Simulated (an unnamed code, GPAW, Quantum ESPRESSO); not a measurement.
# Monolayer T-Tl2O: surface electronic structure, part 3 of 3

Wanted: the bands by layer, the work function or ionisation potential, and valence spectra of monolayer T-Tl2O. Spin–orbit coupling is left out of the bands unless a step names it.

unnamed code, Quantum ESPRESSO 7.5 and GPAW 26.7.0; DFT, LDA, plane-wave PAW, default files, scalar-relativistic (the session's first sound run).

So far. Step 2 (The crystal that the slab is cut from): At this lattice the functional leaves a pressure of -3.6 GPa, which narrows the bands against the functional's own equilibrium. Step 4 (Bands by layer): The largest force component on a free atom is 0.054 eV/Å, a little over the usual target of 0.03 eV/Å.

## (7) Projected DOS and spectra

projwfc.x splits the states by atom and shell, which the spectra need, since each shell has its own cross section.

Input file projwfc.in:

```
&projwfc
  prefix = 'pes'
  outdir = './tmp'
  filpdos = 'pes'
  ngauss = 0
  degauss = 0.00882
  DeltaE = 0.05
  Emin = -29.71
  Emax = 12.29
/
```

The run is started by

```
$ OMP_NUM_THREADS=1 mpirun -n 4 projwfc.x -in projwfc.in > projwfc.out
```

Numbers from this step:

```
gap from the DOS mesh                          : 0.51 eV
share of occupied states in no projected shell : 0.0022 of the occupied states in the window
```

The DOS has structure finer than the step of the table below, so its rows give means over 1 eV, whole bins alone (the curve runs from -17.4 to 7.27 eV). Peaks (eV: height): total -16.7: 5.46, -9.8: 28.9, -5.6: 4.82, 5.8: 4.18; Tl 5d -9.8: 28.6; O 2p -5.6: 1.33, -2.8: 1.16, -1.7: 2.71, -0.7: 2.25; Tl 6s -5.7: 2.3, -4.1: 0.694, -0.7: 0.9, 4.3: 0.524; Tl 6p 3.1: 1.75, 4.3: 1.75, 5.7: 2.76, 6.8: 2.02.

DOS against E, zero at the valence-band maximum; means over each step; values in states/eV/cell:

| E (eV) | total | Tl 5d | O 2p | Tl 6s | Tl 6p | O 2s |
| --- | --- | --- | --- | --- | --- | --- |
| -16 | 0.0527 | 0.00367 | 0 | 3.7e-4 | 0.00553 | 0.0431 |
| -15 | 0 | 0 | 0 | 0 | 0 | 0 |
| -14 | 0 | 0 | 0 | 0 | 0 | 0 |
| -13 | 0 | 0 | 0 | 0 | 0 | 0 |
| -12 | 0 | 0 | 0 | 0 | 0 | 0 |
| -11 | 1.62 | 1.56 | 0.0248 | 0.0196 | 0.00894 | 6.8e-4 |
| -10 | 18.2 | 17.8 | 0.145 | 0.0493 | 0.0773 | 0.0641 |
| -9 | 0.196 | 0.185 | 1.4e-4 | 2.8e-5 | 7.5e-4 | 0.00988 |
| -8 | 0 | 0 | 2.9e-6 | 9.0e-6 | 0 | 0 |
| -7 | 0.324 | 0.0257 | 0.0656 | 0.183 | 0.0496 | 0 |
| -6 | 1.92 | 0.0816 | 0.440 | 0.957 | 0.320 | 0.118 |
| -5 | 0.970 | 0.0370 | 0.316 | 0.419 | 0.183 | 0.0146 |
| -4 | 0.704 | 0.0187 | 0.260 | 0.310 | 0.110 | 0.00213 |
| -3 | 0.824 | 0.0249 | 0.485 | 0.143 | 0.164 | 0.00264 |
| -2 | 2.21 | 0.0473 | 1.57 | 0.211 | 0.365 | 0.00555 |
| -1 | 2.52 | 0.0326 | 1.38 | 0.544 | 0.545 | 0.00879 |
| 0 | 0.536 | 0.00214 | 0.170 | 0.209 | 0.146 | 0.00579 |
| 1 | 0.278 | 0.00119 | 0.0170 | 0.0253 | 0.208 | 0.0211 |
| 2 | 0.643 | 0.00258 | 0.0405 | 0.0729 | 0.465 | 0.0468 |
| 3 | 1.60 | 0.0104 | 0.268 | 0.137 | 1.10 | 0.0443 |
| 4 | 1.59 | 0.00387 | 0.148 | 0.279 | 1.01 | 0.0303 |
| 5 | 1.65 | 0.00415 | 0.143 | 0.103 | 0.968 | 0.0192 |
| 6 | 3.09 | 0.00423 | 0.176 | 0.111 | 1.60 | 0.0119 |

Maxima picked by a test of local sharpness, so broad peaks and shoulders can be missing; peaks within 0.45 eV of a curve's cut are left out. Valence peaks, by row:

| photon energy (eV) | binding energy (eV) | height (% of the maximum within 13 eV) | main shell | its share (%) |
| --- | --- | --- | --- | --- |
| 21.2 | 5.607 | 34.7 | O 2p | 70.65 |
| 21.2 | 4.157 | 18.29 | O 2p | 78.03 |
| 21.2 | 2.757 | 36.94 | O 2p | 86.34 |
| 21.2 | 1.707 | 100 | O 2p | 89.87 |
| 21.2 | 0.8073 | 83.7 | O 2p | 82.57 |
| 150 | 16.76 | 16.51 | O 2s | 92.79 |
| 150 | 10.01 | 100 | Tl 5d | 97.69 |
| 150 | 5.657 | 13.57 | O 2p | 50.4 |
| 150 | 4.157 | 6.048 | O 2p | 66.97 |
| 150 | 1.707 | 27.34 | O 2p | 93.11 |
| 150 | 0.8073 | 21.75 | O 2p | 89.99 |
| 1487 | 10.01 | 100 | Tl 5d | 99.74 |
| 1487 | 5.707 | 4.569 | Tl 5d | 53.85 |
| 5950 | 10.01 | 100 | Tl 5d | 99.71 |
| 5950 | 5.707 | 6.459 | Tl 6s | 51.64 |
| 9252 | 10.01 | 100 | Tl 5d | 99.57 |
| 9252 | 5.707 | 8.967 | Tl 6s | 62.73 |
| 9252 | 0.8073 | 5.812 | Tl 6s | 64.81 |

Spectra as before, but with a recipe of its own (widths, and in some runs the light), which changes peak heights and what is resolved: Gaussian 0.15 eV, Lorentzian 0.2 eV plus 0.08 times the binding energy, linear light, analyser at 10°, emission 75° from the normal, Fermi edge at 77 K; some photon energies differ too.

## (8) Quantum ESPRESSO: bands

The bands are solved at chosen points on the fixed potential, and their plane-wave coefficients give each state's share by layer.

Input file bands.in:

```
&control
  calculation = 'bands'
  prefix = 'pes'
  outdir = './tmp'
  pseudo_dir = './pp'
  verbosity = 'high'
/
&system
  ibrav = 0
  nat = 3
  ntyp = 2
  ecutwfc = 40.0
  ecutrho = 200.0
  occupations = 'smearing'
  nbnd = 24
  smearing = 'fd'
  degauss = 0.00147
/
&electrons
  conv_thr = 1.8e-08
  mixing_beta = 0.3
  electron_maxstep = 120
  mixing_mode = 'local-TF'
  diago_full_acc = .true.
/
ATOMIC_SPECIES
Tl 204.3800 tl_lda_v1.2.uspp.F.UPF
O 15.9990 o_lda_v1.2.uspp.F.UPF
CELL_PARAMETERS angstrom
 3.350450389 0.002422257 -0.000000000
 -1.677441982 2.900432639 0.000000000
 -0.000000000 -0.000000000 18.019466892
ATOMIC_POSITIONS crystal
Tl 0.009029815 0.004514908 0.585044408
O 0.675706464 0.337853232 0.500037964
Tl 0.342312285 0.671156143 0.415029811
K_POINTS crystal
38
 0.50000000 0.00000000 0.00000000 1
 0.45000000 0.00000000 0.00000000 1
 0.40000000 0.00000000 0.00000000 1
 0.35000000 0.00000000 0.00000000 1
 0.30000000 0.00000000 0.00000000 1
 0.25000000 0.00000000 0.00000000 1
 ! [... 30 more points ...]
 0.05555556 0.05555556 0.00000000 1
 0.02777778 0.02777778 0.00000000 1
```

The run is started by

```
$ OMP_NUM_THREADS=1 mpirun -n 4 pw.x -nk 4 -in bands.in > bands.out
```

A(k,E), total over k along the path and E. Zero: valence-band maximum.

Values in eV⁻¹, 12 rows by 16 columns, each cell a mean:
```
0.15 1.02 1.07 1.36 0.97 0.84 0.11 0.10 0.73 0.85 1.52 0.97 1.36 1.07 1.02 0.15
0.73 1.02 0.35 0.24 0.51 1.04 0.66 0.63 1.22 1.03 0.53 0.48 0.24 0.35 1.02 0.73
0.49 0.15 0.59 0.36 0.48 0.32 0.35 0.34 0.87 0.76 0.09 0.49 0.35 0.59 0.15 0.49
0.41 0.07 0.20 0.60 0.11 0.09 0.45 0.65 0.22 0.13 0.06 0.11 0.61 0.20 0.07 0.41
0.60 0.14 0.13 0.15 0.14 0.14 0.95 1.04 0.55 0.37 0.16 0.13 0.15 0.13 0.14 0.60
0.68 0.96 1.17 1.41 1.08 0.95 0.50 0.32 1.13 1.36 1.06 1.06 1.42 1.17 0.96 0.68
1.32 1.53 1.38 1.19 1.44 1.56 1.13 0.84 0.33 0.25 1.20 1.47 1.19 1.38 1.53 1.32
0.63 0.18 0.13 0.10 0.15 0.18 0.94 1.27 0.81 0.82 0.37 0.14 0.10 0.13 0.18 0.63
0.52 0.09 0.06 0.06 0.07 0.14 0.58 0.54 0.67 0.70 0.11 0.07 0.06 0.06 0.09 0.52
0.44 0.44 0.14 0.11 0.16 0.60 0.27 0.34 1.06 0.94 0.64 0.16 0.11 0.14 0.44 0.44
0.73 1.21 0.87 0.81 1.00 1.06 0.72 0.60 0.15 0.26 1.05 0.97 0.81 0.87 1.21 0.73
0.06 0.18 0.77 0.81 0.64 0.10 0.06 0.05 0.04 0.04 0.11 0.67 0.81 0.77 0.18 0.06
```
Columns: k along the path (Å⁻¹) from 0 to 5.12 (not evenly spaced); rows upwards: E (eV) from -7.44 to 4.73.

Peaks of A(k,E) at the labelled points: for each region the eleven nearest the zero at most, each over 6 % of that point's highest, and the highest may be left out; weight and spread sum the levels within three half widths or 0.3 eV, so near peaks share levels. Peaks of the spectral function, the first 40 of 100 rows:

| point | weight on | E (eV) | A (1/eV) | weight near the peak | rms spread of levels (eV) |
| --- | --- | --- | --- | --- | --- |
| (½,0) | total | -5.72 | 1.619 | 1 | 0 |
| (½,0) | total | -3.38 | 1.783 | 1 | 0 |
| (½,0) | total | -2.74 | 1.839 | 1 | 0 |
| (½,0) | total | -1.88 | 1.738 | 1 | 0 |
| (½,0) | total | -0.04 | 1.82 | 2 | 0.278 |
| (½,0) | total | 0.5 | 1.812 | 2 | 0.278 |
| (½,0) | total | 2.88 | 1.626 | 1 | 0 |
| (½,0) | top | -5.72 | 0.266 | 0.163 | 0 |
| (½,0) | top | -3.38 | 0.336 | 0.174 | 0 |
| (½,0) | top | -2.74 | 0.614 | 0.364 | 0 |
| (½,0) | top | -1.92 | 0.102 | 0.034 | 0 |
| (½,0) | top | -0.04 | 0.625 | 0.71 | 0.278 |
| (½,0) | top | 0.5 | 0.652 | 0.71 | 0.278 |
| (½,0) | top | 2.88 | 0.529 | 0.326 | 0 |
| (½,0) | middle | -5.72 | 0.702 | 0.435 | 0 |
| (½,0) | middle | -3.38 | 0.595 | 0.349 | 0 |
| (½,0) | middle | -2.74 | 0.234 | 0.069 | 0 |
| (½,0) | middle | -1.88 | 1.329 | 0.821 | 0 |
| (½,0) | middle | -0.04 | 0.437 | 0.347 | 0.249 |
| (½,0) | middle | 0.48 | 0.214 | 0.347 | 0.249 |
| (½,0) | middle | 2.88 | 0.375 | 0.23 | 0 |
| Γ | total | -7.18 | 1.64 | 1 | 0 |
| Γ | total | -5.98 | 1.646 | 1 | 0 |
| Γ | total | -1.32 | 4.272 | 3 | 0.074 |
| Γ | total | 1.48 | 1.64 | 1 | 0 |
| Γ | total | 4.04 | 1.816 | 2 | 0.285 |
| Γ | total | 4.6 | 1.84 | 2 | 0.285 |
| Γ | top | -7.18 | 0.478 | 0.291 | 0 |
| Γ | top | -5.98 | 0.564 | 0.345 | 0 |
| Γ | top | -1.2 | 0.399 | 0.256 | 0.046 |
| Γ | top | 1.48 | 0.428 | 0.264 | 0 |
| Γ | top | 4.04 | 0.577 | 0.44 | 0.233 |
| Γ | top | 4.58 | 0.224 | 0.44 | 0.233 |
| Γ | middle | -7.18 | 0.234 | 0.141 | 0 |
| Γ | middle | -5.98 | 0.259 | 0.155 | 0 |
| Γ | middle | -1.34 | 3.17 | 2.117 | 0.058 |
| Γ | middle | 1.48 | 0.497 | 0.3 | 0 |
| (0,½) | total | -5.72 | 1.619 | 1 | 0 |
| (0,½) | total | -3.38 | 1.783 | 1 | 0 |
| (0,½) | total | -2.74 | 1.839 | 1 | 0 |

Levels are drawn here with a half width of 0.2 eV, so heights of A(k,E) don't compare between steps with other widths.

## (9) GPAW, plane waves

This step: DFT, LDA, PAW datasets of GPAW, plane waves, scalar-relativistic (GPAW 26.7.0).

GPAW, with its own PAW datasets and plane waves, is a further check on the main run's cell.

Input file run.py:

```python
import json
import numpy as np
from ase import Atoms
from ase.parallel import paropen
from gpaw import GPAW, PW, FermiDirac, Mixer, MixerDif, setup_paths

atoms = Atoms(['Tl', 'O', 'Tl'],
              cell=[[3.35045, 0.002422, -0.0], [-1.677442, 2.900433, 0.0], [-0.0, -0.0, 18.019467]],
              scaled_positions=[[0.00903, 0.004515, 0.585044], [0.675706, 0.337853, 0.500038], [0.342312, 0.671156, 0.41503]],
              pbc=(True, True, True))
params = dict(mode=PW(500),
              xc='LDA',
              kpts={'size': (12, 12, 1), 'gamma': True},
              occupations=FermiDirac(0.02),
              nbands=-8,
              maxiter=200,
              txt='gs.txt',
              mixer=Mixer(0.05, 8, 80))
atoms.calc = calc = GPAW(**params)
atoms.get_potential_energy()
ef = calc.get_fermi_level()
nk, ns = len(calc.get_ibz_k_points()), calc.get_number_of_spins()
out = dict(free=atoms.get_potential_energy(force_consistent=True), ef=ef, nel=calc.get_number_of_electrons(), cell=atoms.cell[:], frac=atoms.get_scaled_positions(wrap=False),
           eig=[[calc.get_eigenvalues(k, s) for k in range(nk)] for s in range(ns)], forces=atoms.get_forces(apply_constraint=False))
out['v'] = calc.get_electrostatic_potential().mean(axis=(0, 1))
out['site_potential'] = calc.get_atomic_electrostatic_potentials()
dos = calc.dos(shift_fermi_level=False)
e = ef + np.arange(-30, 12, 0.05)
out['e'], out['dos'] = e - ef, dos.raw_dos(e, width=0.12)
kpts = [[0.5, 0.0, 0.0], [0.45, 0.0, 0.0], [0.4, 0.0, 0.0], [0.35, 0.0, 0.0], ..., [0.027778, 0.027778, 0.0]]  # list cut here
bands = calc.fixed_density(kpts=kpts, symmetry='off', txt='bands.txt', convergence={'bands': -2})
out['band_e'] = [[bands.get_eigenvalues(k, s) for k in range(len(kpts))] for s in range(ns)]
bands.write('bands.gpw', mode='all')
with paropen('out.json', 'w') as f:
    json.dump(out, f, default=lambda a: a.tolist())
```

The run is started by

```
$ OMP_NUM_THREADS=1 mpirun -n 4 gpaw python run.py > run.log
```

Numbers from this step:

* free energy: -13.45 eV
* Fermi energy: -0.9330 eV
* gap on the k-mesh: 0.4514 eV
* ionisation potential, upper face: 5.107 eV
* upper vacuum level less the lowest empty level (Kohn–Sham affinity): 4.655 eV
* ionisation potential, lower face: 5.107 eV

A(k,E), total over k along the path and E. Zero: valence-band maximum.

Values in eV⁻¹, 12 rows by 16 columns, each cell a mean:
```
0.09 1.05 0.92 0.99 0.91 0.83 0.06 0.05 0.77 0.78 1.68 0.92 0.99 0.92 1.05 0.09
0.84 1.12 0.26 0.10 0.48 1.16 0.76 0.72 1.32 1.11 0.46 0.45 0.10 0.26 1.12 0.84
0.44 0.08 0.62 0.27 0.49 0.28 0.28 0.26 0.87 0.83 0.04 0.51 0.26 0.62 0.08 0.44
0.36 0.03 0.16 0.68 0.06 0.05 0.39 0.64 0.16 0.07 0.03 0.06 0.69 0.16 0.03 0.36
0.62 0.07 0.07 0.07 0.07 0.07 1.06 1.17 0.58 0.35 0.09 0.07 0.07 0.07 0.07 0.62
0.66 0.96 1.13 1.41 1.05 0.96 0.44 0.18 1.22 1.49 1.14 1.02 1.42 1.13 0.96 0.66
1.47 1.73 1.60 1.34 1.66 1.75 1.26 0.89 0.18 0.13 1.31 1.69 1.34 1.60 1.73 1.47
0.56 0.09 0.07 0.05 0.08 0.09 0.92 1.40 0.90 0.89 0.34 0.08 0.05 0.07 0.09 0.56
0.51 0.04 0.03 0.03 0.03 0.09 0.60 0.48 0.66 0.78 0.06 0.03 0.03 0.03 0.04 0.51
0.39 0.39 0.08 0.06 0.10 0.59 0.19 0.28 1.17 0.97 0.67 0.10 0.06 0.08 0.39 0.39
0.84 1.38 0.95 0.89 1.11 1.20 0.83 0.68 0.08 0.18 1.16 1.08 0.89 0.95 1.38 0.84
0.03 0.12 0.84 0.89 0.67 0.05 0.03 0.03 0.02 0.02 0.05 0.70 0.89 0.84 0.12 0.03
```
Columns: k along the path (Å⁻¹) from 0 to 5.12 (not evenly spaced); rows upwards: E (eV) from -7.47 to 4.70.

Peaks of A(k,E) at the labelled points: for each region the eleven nearest the zero at most, each over 6 % of that point's highest, and the highest may be left out; weight and spread sum the levels within three half widths or 0.3 eV, so near peaks share levels. Peaks of the spectral function, the first 40 of 98 rows:

| point | weight on | E (eV) | A (1/eV) | weight near the peak | rms spread of levels (eV) |
| --- | --- | --- | --- | --- | --- |
| (½,0) | total | -5.73 | 3.191 | 1 | 0 |
| (½,0) | total | -3.43 | 3.267 | 1 | 0 |
| (½,0) | total | -2.69 | 3.305 | 1 | 0 |
| (½,0) | total | -1.95 | 3.256 | 1 | 0 |
| (½,0) | total | -0.05 | 3.325 | 1 | 0 |
| (½,0) | total | 0.45 | 3.322 | 1 | 0 |
| (½,0) | total | 2.83 | 3.19 | 1 | 0 |
| (½,0) | top | -5.73 | 0.562 | 0.176 | 0 |
| (½,0) | top | -3.43 | 0.627 | 0.189 | 0 |
| (½,0) | top | -2.69 | 1.249 | 0.387 | 0 |
| (½,0) | top | -1.95 | 0.15 | 0.038 | 0 |
| (½,0) | top | -0.05 | 1.153 | 0.346 | 0 |
| (½,0) | top | 0.45 | 1.283 | 0.389 | 0 |
| (½,0) | top | 2.83 | 1.042 | 0.327 | 0 |
| (½,0) | middle | -5.73 | 1.377 | 0.432 | 0 |
| (½,0) | middle | -3.43 | 1.082 | 0.334 | 0 |
| (½,0) | middle | -2.69 | 0.254 | 0.059 | 0 |
| (½,0) | middle | -1.95 | 2.57 | 0.808 | 0 |
| (½,0) | middle | -0.05 | 0.845 | 0.259 | 0 |
| (½,0) | middle | 0.45 | 0.308 | 0.085 | 0 |
| (½,0) | middle | 2.83 | 0.762 | 0.239 | 0 |
| Γ | total | -7.17 | 3.202 | 1 | 0 |
| Γ | total | -5.97 | 3.193 | 1 | 0 |
| Γ | total | -1.39 | 7.301 | 3 | 0.075 |
| Γ | total | 1.43 | 3.202 | 1 | 0 |
| Γ | total | 4.05 | 3.236 | 1 | 0 |
| Γ | top | -7.17 | 0.973 | 0.304 | 0 |
| Γ | top | -5.97 | 1.149 | 0.361 | 0 |
| Γ | top | -1.23 | 0.75 | 0.258 | 0.051 |
| Γ | top | 1.43 | 0.871 | 0.273 | 0 |
| Γ | top | 4.05 | 1.133 | 0.354 | 0 |
| Γ | middle | -7.17 | 0.403 | 0.125 | 0 |
| Γ | middle | -5.97 | 0.462 | 0.144 | 0 |
| Γ | middle | -1.39 | 5.829 | 2.083 | 0.06 |
| Γ | middle | 1.43 | 0.896 | 0.279 | 0 |
| (0,½) | total | -5.73 | 3.191 | 1 | 0 |
| (0,½) | total | -3.43 | 3.266 | 1 | 0 |
| (0,½) | total | -2.69 | 3.305 | 1 | 0 |
| (0,½) | total | -1.95 | 3.256 | 1 | 0 |
| (0,½) | total | -0.05 | 3.324 | 1 | 0 |

From the valence-band maximum. Planar mean, electrostatic potential against z:

| z (Å) | planar mean, electrostatic potential (eV) |
| --- | --- |
| 0 | 5.11 |
| 1 | 5.11 |
| 2 | 5.11 |
| 3 | 5.11 |
| 4 | 5.10 |
| 5 | 5.04 |
| 6 | 4.10 |
| 7 | -9.71 |
| 8 | -8.44 |
| 9 | -6.17 |
| 10 | -7.82 |
| 11 | -10.4 |
| 12 | 4.04 |
| 13 | 5.04 |
| 14 | 5.10 |
| 15 | 5.11 |
| 16 | 5.11 |
| 17 | 5.11 |

The DOS has structure finer than the step of the table below, so its rows give means over 1 eV, whole bins alone (the curve runs from -18.5 to 6.93 eV). Peaks (eV: height): -16.9: 5.60, -10.4: 21.0, -9.9: 29.3, -5.7: 5.28, -0.8: 4.18, 5.7: 4.57.

Table of DOS by E, zero at the valence-band maximum; means over each step:

| E (eV) | DOS (states/eV/cell) |
| --- | --- |
| -17 | 2.00 |
| -16 | 0.00165 |
| -15 | 0 |
| -14 | 0 |
| -13 | 0 |
| -12 | 0 |
| -11 | 2.08 |
| -10 | 17.8 |
| -9 | 0.102 |
| -8 | 0 |
| -7 | 0.323 |
| -6 | 1.97 |
| -5 | 0.926 |
| -4 | 0.712 |
| -3 | 0.848 |
| -2 | 2.29 |
| -1 | 2.43 |
| 0 | 0.524 |
| 1 | 0.275 |
| 2 | 0.671 |
| 3 | 1.60 |
| 4 | 1.59 |
| 5 | 1.62 |
| 6 | 2.89 |

Levels are drawn here with a half width of 0.1 eV, so heights of A(k,E) don't compare between steps with other widths.

## (10) Cross-check between programs

Each program ran the same cell and functional with its own potentials and basis. Levels are from each run's zero of energy.

| quantity | unnamed code | QE | GPAW |
| --- | --- | --- | --- |
| ionisation potential, upper face (eV) | 5.10 | 5.11 | 5.11 |
| level at (½,0) (eV) | -2.73 | -2.73 | -2.69 |
| level at (½,0) (eV) | -1.89 | -1.88 | -1.94 |
| level at (½,0) (eV) | -0.05 | -0.05 | -0.05 |
| level at (½,0) (eV) | 0.51 | 0.51 | 0.45 |
| level at Γ (eV) | -1.36 | -1.35 | -1.39 |
| level at Γ (eV) | -1.36 | -1.35 | -1.39 |
| level at Γ (eV) | -1.20 | -1.20 | -1.24 |
| level at Γ (eV) | 1.48 | 1.49 | 1.44 |
| level at (0,½) (eV) | -2.73 | -2.73 | -2.69 |
| level at (0,½) (eV) | -1.89 | -1.88 | -1.94 |
| level at (0,½) (eV) | -0.05 | -0.05 | -0.05 |
| level at (0,½) (eV) | 0.51 | 0.51 | 0.45 |

## (11) Outcome

```json
{"ionisation potential": "5.10 eV", "electron affinity (Kohn–Sham)": "4.59 eV", "Tl 5d centre of the filled part above −10 eV, from the plotted curve, layer 3": "-9.56 eV", "Tl 5d centre of the filled part above −10 eV, from the plotted curve, layer 1": "-9.56 eV"}
```

**Reading.** The valence top of monolayer T-Tl2O lies 5.10 eV below the vacuum and the lowest empty level 4.59 eV. The gap on the path is indirect, from a point between (½,½) and Γ to (½,0). At 1486.7 eV the valence spectrum has its highest listed peak within 13 eV at 10.0 eV (Tl 5d). The shell named is the one with most of the intensity, cross sections included, not always the one with most states there. The plane-wave programs agree on the ionisation potential, upper face to 0.01 eV. Over the 12 levels in this table, those of QE differ from the unnamed code's by 0.004 eV on average and 0.009 eV at most, matching each to the nearest level within 0.3 eV. Over the 12 levels in this table, those of GPAW differ from the unnamed code's by 0.037 eV on average and 0.055 eV at most, matching each to the nearest level within 0.3 eV. The structure comes from a computed Materials Project entry, not from a measurement. Semilocal functionals put filled localised shells such as Tl 5d too near the top of the filled states. Spin–orbit coupling is left out, which matters for the heavy atoms here. The affinity uses the Kohn–Sham gap, which is too small, so the true affinity is lower and the true ionisation potential usually higher.

[Logs are printed without paths, hosts, clocks, repeated set-up lines and the standing remarks that a program may print on its own settings, such as how far it seeks lower states.]

[Hosts, paths, dates, database ids (printed as entryN), source tags and the programs' standing remarks are cut or masked in the printed files.]

[Maps of the electrostatic potential energy from the unnamed code leave out the sawtooth potential of an applied field or a dipole correction, so their vacuum need not be flat; work functions include it.]
